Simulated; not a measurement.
# How many bands does the GW gap of Ga2Se3 (Cc) need?, part 2 of 2

Wanted: a G0W0 gap for Ga2Se3 (Cc) that is converged in bands and cutoff, or an estimate of the limit.

G0W0 on LDA, plane waves, PAW; PAW set soft_1. Known limits of the many-body steps: not at the basis limit; no spin-orbit coupling; coarse k mesh.

So far. Step 4 (1024 empty bands, screening to 150 eV): Against the run with 4×4×2 mesh, 476 empty bands, screening to 90 eV, PAW set soft_1 files, the gap moves by +0.001 eV.

**5. Changing the k mesh: 2×2×2 mesh, 476 empty bands, screening to 90 eV, PAW set soft_1 files**

A second mesh at equal bands and cutoff isolates the sampling error. Bands and cutoff differ from the step before, so it is read against an earlier run that matches them.

Contents of input.yaml:

```yaml
crystal:
  lattice:
    - [3.33, -5.825, 0.0]
    - [3.33, 5.825, 0.0]
    - [-2.0713146338, 0.0, 6.3297121331]
  atoms:
    - { symbol: Ga, position: [0.2131, 0.7267, 0.9967] }
    - { symbol: Ga, position: [0.7267, 0.2131, 0.4967] }
    - { symbol: Ga, position: [0.5798, 0.4202, 0.0] }
    - { symbol: Ga, position: [0.4202, 0.5798, 0.5] }
    - { symbol: Se, position: [0.6161, 0.1017, 0.1073] }
    - { symbol: Se, position: [0.1017, 0.6161, 0.6073] }
    - { symbol: Se, position: [0.2504, 0.414, 0.1116] }
    - { symbol: Se, position: [0.414, 0.2504, 0.6116] }
    - { symbol: Se, position: [0.9481, 0.7895, 0.1368] }
    - { symbol: Se, position: [0.7895, 0.9481, 0.6368] }
kpoints:
  mp_grid: { grid: [2, 2, 2] }
hamiltonian:
  xc: lda
  pseudopotentials: { kind: paw, paw: { folder: soft_1 }, xc_functional: pbe }
scf:
  occupations: { method: fixed }
gw:
  n_empty_bands: 476
  ecut_chi: 90
  qp_bands: [v3, c3]
  qp_kpoints: band_edges
  screening: { model: contour_deformation }
```

Launch:

```sh
> dft run input.yaml --threads 3 --pin off --max-ram 92160MiB --backend cuda --events-out ev --progress --plain --runs-dir out --devices 1 --max-vram 13GiB
```

Numbers of over 12 decimals in the logs are rounded to 6 here.

The log of the run:

```text
GPUs: using 1 of 1 available (devices: 1).
[...]
GPU FFT provider: cuFFT
GPU libraries: cuBLAS 13.8.2, cuFFT 12.4.0, cuSOLVER 12.3.4
Crystal: 10 atoms, lattice volume = 245.558 Å³
Basis set: ecut = 420 eV, 4803 PW (Γ)
Bands: 89, of which v1, the nominal top of the filled ones, is band 74 counted from 1 (73 counted from 0)
Symmetry: 2 space group operations
[...]
k-points: 6 of 8
[...]
1    73      6.1077   -17.8183     2.1785   -15.3366  0.7205     5.8002     5.8046  root
[...]
5    74      5.6638   -17.0760     2.3421   -14.4064  0.7076     5.3303     5.3364  root
     5    75      9.0590    -9.4033    -4.0752   -14.0673  0.7475     9.6664     9.6478  root
     5    76      9.0590    -9.4033    -4.0752   -14.0673  0.7475     9.6664     9.6478  root
     5    77      9.2421   -10.3396    -4.1003   -15.0617  0.7407     9.8854     9.8640  root
[key lines of the parts left out:]
SCF converged after 10 iterations
Free energy (F): -47132.699844 eV
Fermi energy:    6.523452 eV
```

It took 22 s on 1 × NVIDIA H100 80GB HBM3 (shared by 6 runs) with 3 threads of AMD EPYC 7R13 (Zen 3), shared host; peak memory 1.7 GiB; 40 s of CPU time.

This step gave:

| Quantity | Value |
| --- | --- |
| bands summed | 550 |
| RPA ε∞ on this mesh (eigenvalues) | 13.19, 15.18, 20.54 |
| plane waves in the screening matrix | 471 |
| G0W0 gap on the mesh | 1.937 eV |
| k of the valence top | 0, 0, 0 |
| k of the conduction bottom | 0, 0, 0 |
| starting gap on the mesh | 0.9778 eV |
| least direct G0W0 gap on the computed points | 1.937 eV |

Against the run with 4×4×2 mesh, 476 empty bands, screening to 90 eV, PAW set soft_1 files, the gap moves by −0.11 eV.

**6. Changing the frequency model: 4×4×2 mesh, 476 empty bands, screening to 90 eV, plasmon pole, PAW set soft_1 files**

A plasmon pole stands in for the full frequency dependence of the screening; this run shows what that costs in accuracy.

Changes to input.yaml since step 5:

```diff
@@ -17,3 +17,3 @@
 kpoints:
-  mp_grid: { grid: [2, 2, 2] }
+  mp_grid: { grid: [4, 4, 2] }
 hamiltonian:
@@ -28,2 +28,2 @@
   qp_kpoints: band_edges
-  screening: { model: contour_deformation }
+  screening: { model: godby_needs }
```

The log of the run:

```text
GPUs: using 1 of 1 available (devices: 1).
[...]
GPU FFT provider: cuFFT
GPU libraries: cuBLAS 13.8.2, cuFFT 12.4.0, cuSOLVER 12.3.4
Crystal: 10 atoms, lattice volume = 245.558 Å³
Basis set: ecut = 420 eV, 4803 PW (Γ)
Bands: 89, of which v1, the nominal top of the filled ones, is band 74 counted from 1 (73 counted from 0)
Symmetry: 2 space group operations
[...]
k-points: 14 of 32 (time reversal used)
[...]
1    73      6.0955   -17.6461     1.9334   -15.3375  0.7828     5.7193     5.7202  root
[...]
12    74      6.3456   -17.7341     1.9788   -15.3783  0.7819     5.9676     5.9686  root
    12    75      8.0599   -10.3196    -3.5958   -14.6675  0.8004     8.8151     8.8119  root
    12    76      8.3221    -8.9555    -3.7161   -13.2724  0.8030     8.9252     8.9229  root
    12    77      8.6438    -7.3570    -3.7332   -11.5217  0.8099     9.0765     9.0753  root
[key lines of the parts left out:]
SCF converged after 10 iterations
Free energy (F): -47132.901070 eV
Fermi energy:    6.512024 eV
```

Elapsed: 59 s, on 1 × NVIDIA H100 80GB HBM3 (shared by 6 runs) with 3 threads; peak memory 2.9 GiB.

This step gave:

| Item | Value |
| --- | --- |
| bands summed | 550 |
| plasmon-pole fit frequency | 28.83 eV |
| RPA ε∞ on this mesh (eigenvalues) | 8.696, 9.220, 11.68 |
| plane waves in the screening matrix | 471 |
| G0W0 gap on the mesh | 2.114 eV |
| k of the valence top | 0, 0, 0 |
| k of the conduction bottom | 0, 0, 0 |
| starting gap on the mesh | 0.9838 eV |
| least direct G0W0 gap on the computed points | 2.114 eV |

Against the run with 4×4×2 mesh, 476 empty bands, screening to 90 eV, PAW set soft_1 files, the gap moves by +0.07 eV.

**7. Changing the files: 4×4×2 mesh, 476 empty bands, screening to 90 eV, hard PAW files**

Other atomic data (hard PAW) test the pseudisation: the cutoff goes from 420 to 1020 eV and the valence electrons from 148 to 180, which opens shells that were frozen.

This step: G0W0 on LDA, plane waves, PAW.

Changes to input.yaml since step 6:

```diff
@@ -20,3 +20,3 @@
   xc: lda
-  pseudopotentials: { kind: paw, paw: { folder: soft_1 }, xc_functional: pbe }
+  pseudopotentials: { kind: paw, source: dft }
 scf:
@@ -28,2 +28,2 @@
   qp_kpoints: band_edges
-  screening: { model: godby_needs }
+  screening: { model: contour_deformation }
```

The log of the run:

```text
GPUs: using 1 of 1 available (devices: 1).
[...]
GPU FFT provider: cuFFT
GPU libraries: cuBLAS 13.8.2, cuFFT 12.4.0, cuSOLVER 12.3.4
Crystal: 10 atoms, lattice volume = 245.558 Å³
Basis set: ecut = 1020 eV, 18225 PW (Γ)
Bands: 108, of which v1, the nominal top of the filled ones, is band 90 counted from 1 (89 counted from 0)
Symmetry: 2 space group operations
[...]
k-points: 14 of 32 (time reversal used)
[...]
1    89      7.3390   -17.6469     1.9609   -15.3373  0.7358     6.9858     6.9902  root
[...]
12    90      7.5887   -17.7345     2.0026   -15.3772  0.7354     7.2295     7.2341  root
    12    91      9.3025   -10.3313    -3.6404   -14.6808  0.7688    10.0327    10.0116  root
    12    92      9.5650    -8.9742    -3.7333   -13.2938  0.7704    10.1640    10.1513  root
    12    93      9.8872    -7.3547    -3.7174   -11.5201  0.7793    10.3415    10.3351  root
[key lines of the parts left out:]
SCF converged after 10 iterations
Free energy (F): -65657.056777 eV
Fermi energy:    7.755692 eV
```

Wall time 2.2 min (1 × NVIDIA H100 80GB HBM3 (shared by 6 runs) with 3 threads); peak memory 4.7 GiB.

This step gave:

| Property | Result |
| --- | --- |
| bands summed | 566 |
| RPA ε∞ on this mesh (eigenvalues) | 8.703, 9.225, 11.68 |
| plane waves in the screening matrix | 471 |
| G0W0 gap on the mesh | 2.048 eV |
| k of the valence top | 0, 0, 0 |
| k of the conduction bottom | 0, 0, 0 |
| starting gap on the mesh | 0.9846 eV |
| least direct G0W0 gap on the computed points | 2.048 eV |

Against the run with 4×4×2 mesh, 476 empty bands, screening to 90 eV, PAW set soft_1 files, the gap moves by +0.003 eV.

**8. Convergence and cost**

Times are wall times on 1 × NVIDIA H100 80GB HBM3 (shared by 6 runs) with 3 threads of AMD EPYC 7R13 (Zen 3), shared host, good to a factor of about two.

```tsv
mesh	files	frequency	bands summed	cutoff (eV)	start (eV)	G0W0 (eV)	time	host memory (GiB)
4×4×2	PAW set soft_1	contour deformation	242	45	0.984	2.046	21 s	1.5
4×4×2	PAW set soft_1	contour deformation	550	90	0.984	2.045	63 s	2.4
4×4×2	PAW set soft_1	contour deformation	1098	150	0.984	2.046	2.2 min	4.9
2×2×2	PAW set soft_1	contour deformation	550	90	0.978	1.937	22 s	1.7
4×4×2	PAW set soft_1	plasmon pole	550	90	0.984	2.114	59 s	2.9
4×4×2	hard PAW	contour deformation	566	90	0.985	2.048	2.2 min	4.7
```

How the two edges are built up, in eV (the quasiparticle level is the starting level plus Σx plus Σc less Vxc):

```tsv
run	edge	start	Σx	Σc	Vxc	Z	QP
242 bands	valence top	6.51	-18.00	2.30	-15.73	0.74	6.54
242 bands	conduction bottom	7.50	-10.75	-3.02	-14.86	0.78	8.59
550 bands	valence top	6.51	-18.00	1.93	-15.73	0.74	6.17
550 bands	conduction bottom	7.50	-10.75	-3.40	-14.86	0.77	8.22
1098 bands	valence top	6.51	-18.00	1.73	-15.73	0.74	5.97
1098 bands	conduction bottom	7.50	-10.75	-3.59	-14.86	0.77	8.02
```

**9. Outcome**

```
242 bands, 45 eV                    : 2.046 eV
550 bands, 90 eV                    : 2.045 eV
1098 bands, 150 eV                  : 2.046 eV
estimated limit in bands and cutoff : 2.05 eV
mesh and start                      : 4×4×2, LDA
```

A line in one over the bands through the two highest rungs gives 2.05 eV, +0.001 eV from the top rung; the pair below gives 2.04 eV, in fair agreement. The rungs stand 0.00 eV (242 bands), 0.00 eV (550 bands) and 0.00 eV (1098 bands) from it. From 242 to 1098 bands the gap moves by −0.0004 eV while the time grows 6.4-fold. Σc changes by −0.57 eV at the valence top and −0.57 eV at the conduction bottom, so the levels themselves move more than the gap between them. On the 2×2×2 mesh in place of 4×4×2 the gap differs by −0.11 eV, of which −0.01 eV is already in the start. The plasmon-pole model gives +0.07 eV against contour deformation, 6 % of the correction, and saved no time in this program. Hard PAW files move the gap by +0.003 eV at equal bands and cutoff, +0.001 eV of it in the start. The 4×4×2 mesh is coarse for this cell (its supercell is 13 Å along the shortest edge). The RPA ε∞ on it, from the LDA start, is 8.69, 9.21 and 11.66; such meshes misread the long-range screening, most where the gap is narrow. The many-body steps are scalar-relativistic: spin-orbit coupling is not in them.

[Paths, hosts, dates, memory and timing lines, banners, echoed tables and standing remarks are left out of the program output.]

[Logs are printed without paths, hosts, clocks, repeated set-up lines and the standing remarks that a program may print on its own settings, such as how far it seeks lower states.]

[Runs of the session that timed out or met a known fault of the program may be left out.]

[Cells called generated may have been cut or substituted from an entry of the Crystallography Open Database or the Materials Project.]

[Hosts, paths, dates, database ids (printed as entryN), source tags and the programs' standing remarks are cut or masked in the printed files.]
